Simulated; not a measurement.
## Bands, cutoff and cost in G0W0 for MgF2 (Sellaite)

Aim: see how the G0W0 gap of MgF2 (Sellaite) on PBE moves with empty bands and screening cutoff, and what each rung costs.

Program: an electronic-structure code. Level of theory: G0W0 on PBE, plane waves, PAW. Results are calculated unless marked as measured.

### 1. Starting point

It takes space group P4_2/mnm (No. 136, tetragonal). The conventional cell has a = 4.625 Å, b = 4.625 Å, c = 3.052 Å, α = 90.00°, β = 90.00°, γ = 90.00°. Mg has 6 F at 1.98 to 2.00 Å nearest. Nearest to F lie 3 Mg at 1.98 to 2.00 Å. Farther neighbours and most contacts between anions are not listed.

Coordinates:

```cif
data_structure
_symmetry_space_group_name_H-M 'P4_2/mnm'
_symmetry_Int_Tables_number 136
_cell_length_a 4.6250
_cell_length_b 4.6250
_cell_length_c 3.0520
_cell_angle_alpha 90.000
_cell_angle_beta 90.000
_cell_angle_gamma 90.000
_cell_volume 65.28
loop_
_atom_site_label
_atom_site_type_symbol
_atom_site_symmetry_multiplicity
_atom_site_Wyckoff_symbol
_atom_site_fract_x
_atom_site_fract_y
_atom_site_fract_z
_atom_site_occupancy
Mg1 Mg 2 a 0.00000 0.00000 0.00000 1
F1 F 4 f 0.30300 0.30300 0.00000 1
```

The cell and positions come from the Crystallography Open Database and are kept as given unless a step says otherwise.

### 2. 171 empty bands, screening to 110 eV

Now the one-shot GW correction: screening in the RPA, then the self-energy of the levels asked for. This step takes hard PAW files.

The input, input.yaml:

```yaml
crystal:
  lattice:
    - [4.625, 0.0, 0.0]
    - [0.0, 4.625, 0.0]
    - [0.0, 0.0, 3.052]
  atoms:
    - { symbol: Mg, position: [0.0, 0.0, 0.0] }
    - { symbol: Mg, position: [0.5, 0.5, 0.5] }
    - { symbol: F, position: [0.303, 0.303, 0.0] }
    - { symbol: F, position: [0.197, 0.803, 0.5] }
    - { symbol: F, position: [0.697, 0.697, 0.0] }
    - { symbol: F, position: [0.803, 0.197, 0.5] }
kpoints:
  mp_grid: { grid: [4, 4, 6] }
hamiltonian:
  xc: pbe
  pseudopotentials: { kind: paw, source: dft }
scf:
  occupations: { method: fixed }
gw:
  n_empty_bands: 171
  ecut_chi: 110.0
  qp_bands: [v2, c2]
  qp_kpoints: band_edges
  screening: { model: contour_deformation }
```

The run is started by

```console
> dft run input.yaml --threads 4 --pin off --max-ram 138240MiB --backend cuda --events-out ev --progress --plain --runs-dir out --devices 1 --max-vram 26GiB
```

Numbers of over 12 decimals in the logs are rounded to 6 here.

Log:

```text
GPUs: using 1 of 1 available (devices: 1).
Engine: dft, x86_64-unknown-linux-gnu
Pseudopotentials: kind: paw
Pseudopotential: Mg, paw, valence charge 10, recommended cutoff 620 eV (normal), Mg.paw
Pseudopotential: F, paw, valence charge 7, recommended cutoff 1050 eV (normal), F.paw
Functional definition: PBE
  parameter kappa = 0.804
  parameter beta = 0.066725
  exchange = pbe_x(kappa = kappa, mu = beta*pi^2/3)
  correlation = pbe_c(beta = beta)
device memory: the entry about to start is reckoned to put 2.1 GiB on a device that reports 72.9 GiB free (of which the cap on the GPU budget leaves the run 26.0 GiB)
GPU FFT provider: cuFFT
GPU libraries: cuBLAS 13.8.2, cuFFT 12.4.0, cuSOLVER 12.3.4
Crystal: 6 atoms, lattice volume = 65.284 Å³
Basis set: ecut = 1050 eV, 5049 PW (Γ)
Bands: 30, of which v1, the nominal top of the filled ones, is band 24 counted from 1 (23 counted from 0)
Symmetry: 16 space group operations
Space group: P42/mnm (ITA 136), of the structure as read, at distance tolerance 4.0e-5 Å
k-points: 24 of 96
Non-local potential: Mg, projectors of the file, l = 0: 2, l = 1: 3, l = 2: 1, l = 3: 1
Non-local potential: F, projectors of the file, l = 0: 2, l = 1: 2, l = 2: 1
PAW form: soft (Blöchl's): semilocal exchange-correlation on the pseudo side does not see the compensation charge
PAW one-centre angular grid: Mg, 194 points (default); XC on 64 Gauss nodes
PAW one-centre angular grid: F, 110 points (default); XC on 64 Gauss nodes
Initial density: superposition of atomic densities (chi_scale 0.1, normalization cell, long waves kept (reshape's long-wave potential 0.01 eV rms))
Initial wavefunctions: pseudopotential atomic-orbital guess
GPU buffer pool allocated for 90000 grid points (all kernels)
GPU transforms: local potential and band sums: pruned to the plane-wave sphere, on 50×50×36
Functional: x = pbe(κ = 0.804, μ = 0.219515), c = pbe(β = 0.066725)
SCF iter   1: F=—  HF=-7094.295057 eV  |F-HF|=—  |Δ(HF+E_count)|=         —  Δρ=1.23e-1  dr2=6.06e0  ethr=3.10e-3  ⟨swp⟩=4.8  Hψ=2942  notcnv=0  defer=87
preconditioner: auto → Resta (q_TF=auto, 2.592 Å⁻¹)  ε∞=2.9  [insulator: Δε(μ)=5.833 eV  Ē_g=18.809 eV  n_scr=18 (ndim 8)  ℏωp=26.0 eV  f_vac=0.001  ε∞_Penn≈2.9]
SCF iter   2: F=—  HF=-7091.764978 eV  |F-HF|=—  |Δ(HF+E_count)|=    2.53e0  Δρ=4.80e-2  dr2=1.31e0  ethr=3.10e-3  ⟨swp⟩=3.0  Hψ=1640  notcnv=0  defer=82
SCF iter   3: F=—  HF=-7091.237480 eV  |F-HF|=—  |Δ(HF+E_count)|=   5.27e-1  Δρ=1.90e-2  dr2=2.15e-1  ethr=2.72e-3  ⟨swp⟩=2.7  Hψ=1259  notcnv=0  defer=91
SCF iter   4: F=—  HF=-7091.159069 eV  |F-HF|=—  |Δ(HF+E_count)|=   7.84e-2  Δρ=5.79e-3  dr2=2.03e-2  ethr=4.47e-4  ⟨swp⟩=2.7  Hψ=1052  notcnv=0  defer=91
SCF iter   5: F=—  HF=-7091.156502 eV  |F-HF|=—  |Δ(HF+E_count)|=   2.57e-3  Δρ=1.51e-3  dr2=9.91e-4  ethr=4.22e-5  ⟨swp⟩=2.0  Hψ=1243  notcnv=0  defer=92
SCF iter   6: F=—  HF=-7091.157516 eV  |F-HF|=—  |Δ(HF+E_count)|=   1.01e-3  Δρ=1.59e-4  dr2=1.16e-5  ethr=2.07e-6  ⟨swp⟩=2.0  Hψ=1105  notcnv=0  defer=92
SCF iter   7: F=—  HF=-7091.157545 eV  |F-HF|=—  |Δ(HF+E_count)|=   2.93e-5  Δρ=4.04e-5  dr2=5.51e-7  ethr=2.41e-8  ⟨swp⟩=2.1  Hψ=1245  notcnv=0  defer=91
SCF iter   8: F=-7091.157546 eV  HF=-7091.157546 eV  |F-HF|=2.52e-8  |Δ(HF+E_count)|=   5.63e-7  Δρ=4.85e-6  dr2=1.39e-8  ethr=2.08e-10  ⟨swp⟩=9.1  Hψ=3065  notcnv=0
SCF 1 converged in 8 iterations: F = -7091.157546 eV  dr2 = 1.39e-8
  greatest PAW one-centre occupation: 0.986 electrons in one spin orbital (limit 2), on the Mg atom at site 0 (counted from 0), in its partial waves of l = 0
device memory: the entry about to start is reckoned to put 2.0 GiB (of the 2.3 GiB reckoned in all, the device holds 0.3 GiB already) on a device that reports 72.6 GiB free (of which the cap on the GPU budget leaves the run 25.8 GiB)
NSCF: frozen V_eff on 24 k-points, pencils in batches of 32, up to order 120
the band table was solved once the SCF had ended and its energy, with any forces and stress, was formed, with the checks that follow a solve (2973 applications of the Hamiltonian). They found nothing against the state; the energy, forces and stress were not computed again (output.eigenvalues in the input reference)
device memory: the entry about to start is reckoned to put 5.8 GiB on a device that reports 72.9 GiB free (of which the cap on the GPU budget leaves the run 26.0 GiB)
NSCF: frozen V_eff on 24 k-points
G₀W₀ screening: q 1/24
[... further progress lines ...]
SCF converged after 8 iterations
Free energy (F): -7091.157546 eV
Harris-Foulkes:  -7091.157546 eV  (|F-HF|=2.52e-8)
Internal energy: -7091.157546 eV  (E = F + TS)
E sigma→0 (E₀):  -7091.157546 eV
Fermi energy:    2.379683 eV
--- Per-component energies (eV) ---
  E_band       = -821.010833
  E_kinetic    = 1708.895496
  E_local      = -5983.929687  (includes V_loc(G=0)·N_el)
  E_nonlocal   = 440.872787
  E_hartree    = 1946.443380
  E_xc         = -553.522302
  E_vxc        = -710.001790  (∫ρ·V_xc dr)
  E_paw        = -1250.352692  (= ΣΔE_a)
  E_vpaw       = -169.736442  (= ΣTr[D̂ρ^β])
  E_aug_tail   = 0.000296  (compensation charges beyond the density's cutoff)
  E_ewald      = -3399.564823
  E_smearing   = -0.000000  (= −TS)
  E_closure    = -0.000000  (closes the sum)
  Σ components = -7091.157546   (vs F -7091.157546, Δ=0.00e0)
--- Band table (eV; the first three rows and the last of 24) ---
  k-point 0: bands = [... 20 lower, 1.6598, 2.0623, 2.0623, 2.3797, 9.5025, 14.6581, 14.6581, 16.1510, ... 2 higher]
  k-point 1: bands = [... 20 lower, 1.1755, 1.9708, 1.9708, 2.2454, 10.2997, 15.2626, 15.2626, 16.4486, ... 2 higher]
  k-point 2: bands = [... 20 lower, 0.7934, 1.7283, 1.7283, 1.8448, 12.1279, 16.0230, 16.5743, 16.5743, ... 2 higher]
  k-point 23: bands = [... 20 lower, 1.7730, 1.7730, 1.9031, 1.9031, 15.7204, 15.7204, 15.7279, 15.7279, ... 2 higher]
--- G₀W₀: contour deformation, 5 samples at zero and on the imaginary axis and 3 off it, 96 q-points, 171 empty bands' worth ---
  eigenvalues of the whole cell's RPA ε∞ on this k-mesh (on a slab, of 1 + 4πα/V) = 1.9350, 1.9350, 1.9655; static W/v taken at q = 0 is 0.514069
  bands read: the sum over 195 bands ends inside a degenerate multiplet in 14 slots, whose members it reads at an even weight; the widest, k=3: bands 195 to 196 (counted from 1) at 1/2 each
  gw.qp_kpoints: band_edges: 13 of 24 stored k-points solved, in 1 pass; an edge of the gap read off the rows below is read off those points alone
    valence top: of the k-points left out ik 18 came nearest to being solved in a further pass, in band 23 (counted from 1, as in the quasiparticle table): it holds the edge there only if its correction is more favourable than any solved in that band by at least 0.489 eV; those differ by 0.173 eV
    conduction bottom: of the k-points left out ik 2 came nearest to being solved in a further pass, in band 25 (counted from 1, as in the quasiparticle table): it holds the edge there only if its correction is more favourable than any solved in that band by at least 2.625 eV; those differ by 0.597 eV
    ik  band        ε_KS         Σx   Σc(E_QP)       V_xc       Z   E_QP_lin       E_QP  E_QP is
     0    23      2.0623   -32.2746     5.3080   -24.3648  0.8209    -0.5937    -0.5395  root
     0    24      2.3797   -32.4723     5.4326   -24.4188  0.8191    -0.2973    -0.2412  root
     0    25      9.5025    -7.3975    -3.1374   -11.9964  0.8948    10.9721    10.9640  root
     0    26     14.6581    -5.7070    -3.4864   -10.8615  0.8891    16.3400    16.3261  root
     1    23      1.9708   -32.1368     5.3213   -24.1878  0.8205    -0.7129    -0.6569  root
     1    24      2.2454   -32.2432     5.4291   -24.1622  0.8190    -0.4648    -0.4065  root
     1    25     10.2997    -8.2387    -3.0659   -12.8821  0.8902    11.8871    11.8771  root
     1    26     15.2626    -6.1674    -3.4945   -11.4303  0.8849    17.0475    17.0309  root
     3    23      1.5302   -31.3332     5.4225   -23.1360  0.8174    -1.3128    -1.2445  root
     3    24      1.5302   -31.3332     5.4225   -23.1360  0.8174    -1.3128    -1.2445  root
     3    25     14.2451    -8.8302    -3.2916   -14.1331  0.8765    16.2780    16.2563  root
     3    26     14.2451    -8.8302    -3.2916   -14.1331  0.8765    16.2780    16.2563  root
     4    23      2.0196   -32.1743     5.3265   -24.2254  0.8204    -0.6585    -0.6028  root
     4    24      2.2341   -32.2179     5.4169   -24.1531  0.8191    -0.4717    -0.4137  root
     4    25     10.2450    -8.1900    -3.0637   -12.8199  0.8905    11.8210    11.8113  root
     4    26     13.6738    -7.6309    -3.3177   -12.7697  0.8836    15.5114    15.4949  root
     5    23      1.9322   -32.0291     5.3417   -24.0379  0.8200    -0.7750    -0.7173  root
     5    24      2.1634   -32.1520     5.4205   -24.0702  0.8189    -0.5569    -0.4980  root
     5    25     10.9337    -8.6083    -3.0607   -13.3323  0.8874    12.6084    12.5969  root
     5    26     14.2192    -8.0097    -3.3318   -13.2500  0.8802    16.1467    16.1276  root
     6    23      1.7410   -31.8287     5.3277   -23.8211  0.8199    -0.9987    -0.9389  root
     6    24      1.8963   -31.7347     5.4128   -23.6043  0.8185    -0.8843    -0.8212  root
     6    25     12.5715    -8.9007    -3.1573   -13.9125  0.8818    14.4421    14.4260  root
     6    26     15.4364    -8.1070    -3.4000   -13.5153  0.8755    17.4682    17.4447  root
[...]
17    23      1.8904   -31.8609     5.3882   -23.7822  0.8189    -0.8611    -0.8000  root
    17    24      1.8904   -31.8609     5.3882   -23.7822  0.8189    -0.8611    -0.8000  root
    17    25     12.9129    -8.8431    -3.1891   -13.9158  0.8811    14.8135    14.7965  root
    17    26     12.9129    -8.8431    -3.1891   -13.9158  0.8811    14.8135    14.7965  root
    23    23      1.9031   -31.9665     5.3506   -23.9407  0.8197    -0.8315    -0.7721  root
    23    24      1.9031   -31.9665     5.3506   -23.9407  0.8197    -0.8315    -0.7721  root
    23    25     15.7204    -7.1399    -3.7629   -12.9612  0.8861    17.8011    17.7788  root
    23    26     15.7204    -7.1399    -3.7629   -12.9612  0.8861    17.8011    17.7788  root
```

The job ended after 21 s (1 × NVIDIA H100 80GB HBM3 (shared by 3 runs) with 4 threads of AMD EPYC 7R13 (Zen 3), shared host; peak memory 1.6 GiB).

In the SCF lines HF is the Harris–Foulkes energy and dr2 the Hartree energy of the density residual, in eV; the loop may stop once dr2 is under the threshold and the program's other checks hold. Hψ counts applications of the Hamiltonian.

This step gave:

| Quantity | Value |
| --- | --- |
| bands summed | 195 |
| RPA ε∞ on this mesh (eigenvalues) | 1.935, 1.935, 1.965 |
| plane waves in the screening matrix | 177 |
| q-points in the mesh | 96 |
| G0W0 gap on the mesh | 11.21 eV |
| k of the valence top | 0, 0, 0 |
| k of the conduction bottom | 0, 0, 0 |
| starting gap on the mesh | 7.123 eV |
| Z at the valence top | 0.8191 |
| Z at the conduction bottom | 0.8948 |
| least direct G0W0 gap on the computed points | 11.21 eV |

The gap on the mesh goes from 7.12 eV to 11.21 eV, a correction of +4.08 eV. Between the two edge states, bare exchange in place of the xc potential would open the gap by 12.65 eV, and correlation takes back 8.57 eV.

### 3. 388 empty bands, screening to 190 eV

Another rung: the empty bands reach about as high as the screening cutoff, so the two stay in balance.

Edit input.yaml of step 2 so:

```diff
@@ -20,4 +20,4 @@
 gw:
-  n_empty_bands: 171
-  ecut_chi: 110.0
+  n_empty_bands: 388
+  ecut_chi: 190.0
   qp_bands: [v2, c2]
```

Log:

```text
GPUs: using 1 of 1 available (devices: 1).
[...]
GPU FFT provider: cuFFT
GPU libraries: cuBLAS 13.8.2, cuFFT 12.4.0, cuSOLVER 12.3.4
Crystal: 6 atoms, lattice volume = 65.284 Å³
Basis set: ecut = 1050 eV, 5049 PW (Γ)
Bands: 30, of which v1, the nominal top of the filled ones, is band 24 counted from 1 (23 counted from 0)
Symmetry: 16 space group operations
[...]
k-points: 24 of 96
[...]
GPU buffer pool allocated for 90000 grid points (all kernels)
[...]
SCF iter   1: F=—  HF=-7094.295057 eV  |F-HF|=—  |Δ(HF+E_count)|=         —  Δρ=1.23e-1  dr2=6.06e0  ethr=3.10e-3  ⟨swp⟩=4.8  Hψ=2942  notcnv=0  defer=87
[...]
SCF iter   8: F=-7091.157546 eV  HF=-7091.157546 eV  |F-HF|=2.52e-8  |Δ(HF+E_count)|=   5.63e-7  Δρ=4.85e-6  dr2=1.39e-8  ethr=2.08e-10  ⟨swp⟩=9.1  Hψ=3065  notcnv=0
SCF 1 converged in 8 iterations: F = -7091.157546 eV  dr2 = 1.39e-8
[...]
NSCF: frozen V_eff on 24 k-points, pencils in batches of 32, up to order 120
[...]
NSCF: frozen V_eff on 24 k-points
G₀W₀ screening: q 1/24
[... further progress lines ...]
SCF converged after 8 iterations
Free energy (F): -7091.157546 eV
[...]
Internal energy: -7091.157546 eV  (E = F + TS)
E sigma→0 (E₀):  -7091.157546 eV
Fermi energy:    2.379683 eV
[...]
--- Band table (eV; the first three rows and the last of 24) ---
  k-point 0: bands = [... 20 lower, 1.6598, 2.0623, 2.0623, 2.3797, 9.5025, 14.6581, 14.6581, 16.1510, ... 2 higher]
  k-point 1: bands = [... 20 lower, 1.1755, 1.9708, 1.9708, 2.2454, 10.2997, 15.2626, 15.2626, 16.4486, ... 2 higher]
  k-point 2: bands = [... 20 lower, 0.7934, 1.7283, 1.7283, 1.8448, 12.1279, 16.0230, 16.5743, 16.5743, ... 2 higher]
  k-point 23: bands = [... 20 lower, 1.7730, 1.7730, 1.9031, 1.9031, 15.7204, 15.7204, 15.7279, 15.7279, ... 2 higher]
[...]
0    23      2.0623   -32.2746     5.0750   -24.3648  0.8165    -0.8377    -0.7726  root
     0    24      2.3797   -32.4723     5.2027   -24.4188  0.8146    -0.5385    -0.4711  root
     0    25      9.5025    -7.3975    -3.1336   -11.9964  0.8935    10.9758    10.9678  root
     0    26     14.6581    -5.7070    -3.5216   -10.8615  0.8885    16.3039    16.2909  root
     1    23      1.9708   -32.1368     5.0909   -24.1878  0.8161    -0.9545    -0.8873  root
     1    24      2.2454   -32.2432     5.2027   -24.1622  0.8145    -0.7026    -0.6329  root
     1    25     10.2997    -8.2387    -3.0912   -12.8821  0.8887    11.8611    11.8519  root
     1    26     15.2626    -6.1674    -3.5513   -11.4303  0.8843    16.9892    16.9741  root
[...]
23    23      1.9031   -31.9665     5.1253   -23.9407  0.8154    -1.0683    -0.9974  root
    23    24      1.9031   -31.9665     5.1253   -23.9407  0.8154    -1.0683    -0.9974  root
    23    25     15.7204    -7.1399    -3.8242   -12.9612  0.8854    17.7379    17.7174  root
    23    26     15.7204    -7.1399    -3.8242   -12.9612  0.8854    17.7379    17.7174  root
```

Wall time 35 s (1 × NVIDIA H100 80GB HBM3 (shared by 3 runs) with 4 threads); peak memory 2.6 GiB; 59 s of CPU time.

This step gave:

```
bands summed                                 : 412
RPA ε∞ on this mesh (eigenvalues)            : 1.932, 1.932, 1.963
plane waves in the screening matrix          : 383
q-points in the mesh                         : 96
G0W0 gap on the mesh                         : 11.44 eV
k of the valence top                         : 0, 0, 0
k of the conduction bottom                   : 0, 0, 0
starting gap on the mesh                     : 7.123 eV
Z at the valence top                         : 0.8146
Z at the conduction bottom                   : 0.8935
least direct G0W0 gap on the computed points : 11.44 eV
```

Against the run with 4×4×6 mesh, 171 empty bands, screening to 110 eV, hard PAW files, the gap moves by +0.23 eV.

### 4. 657 empty bands, screening to 270 eV

Edit input.yaml of step 3 so:

```diff
@@ -20,4 +20,4 @@
 gw:
-  n_empty_bands: 388
-  ecut_chi: 190.0
+  n_empty_bands: 657
+  ecut_chi: 270.0
   qp_bands: [v2, c2]
```

Log:

```text
GPUs: using 1 of 1 available (devices: 1).
[...]
GPU FFT provider: cuFFT
GPU libraries: cuBLAS 13.8.2, cuFFT 12.4.0, cuSOLVER 12.3.4
Crystal: 6 atoms, lattice volume = 65.284 Å³
Basis set: ecut = 1050 eV, 5049 PW (Γ)
Bands: 30, of which v1, the nominal top of the filled ones, is band 24 counted from 1 (23 counted from 0)
Symmetry: 16 space group operations
[...]
k-points: 24 of 96
[...]
1    26     15.2626    -6.1674    -3.5912   -11.4303  0.8841    16.9485    16.9342  root
[...]
23    23      1.9031   -31.9665     4.9315   -23.9407  0.8134    -1.2734    -1.1912  root
    23    24      1.9031   -31.9665     4.9315   -23.9407  0.8134    -1.2734    -1.1912  root
    23    25     15.7204    -7.1399    -3.8548   -12.9612  0.8851    17.7065    17.6868  root
    23    26     15.7204    -7.1399    -3.8548   -12.9612  0.8851    17.7065    17.6868  root
[key lines of the parts left out:]
SCF converged after 8 iterations
Free energy (F): -7091.157546 eV
Fermi energy:    2.379683 eV
```

Run time: 63 s. Hardware: 1 × NVIDIA H100 80GB HBM3 (shared by 3 runs) with 4 threads; peak memory 4.5 GiB; 2 min of CPU time.

This step gave:

```
bands summed                                 : 681
RPA ε∞ on this mesh (eigenvalues)            : 1.928, 1.928, 1.960
plane waves in the screening matrix          : 665
G0W0 gap on the mesh                         : 11.61 eV
k of the valence top                         : 0, 0, 0
k of the conduction bottom                   : 0, 0, 0
starting gap on the mesh                     : 7.123 eV
least direct G0W0 gap on the computed points : 11.61 eV
```

Against the run with 4×4×6 mesh, 388 empty bands, screening to 190 eV, hard PAW files, the gap moves by +0.17 eV.

(Continued in part 2 of 2.)

[Paths, hosts, dates, memory and timing lines, banners, echoed tables and standing remarks are left out of the program output.]

[Logs are printed without paths, hosts, clocks, repeated set-up lines and the standing remarks that a program may print on its own settings, such as how far it seeks lower states.]

[Runs of the session that timed out or met a known fault of the program may be left out.]

[Cells called generated may have been cut or substituted from an entry of the Crystallography Open Database or the Materials Project.]

[Hosts, paths, dates, database ids (printed as entryN), source tags and the programs' standing remarks are cut or masked in the printed files.]
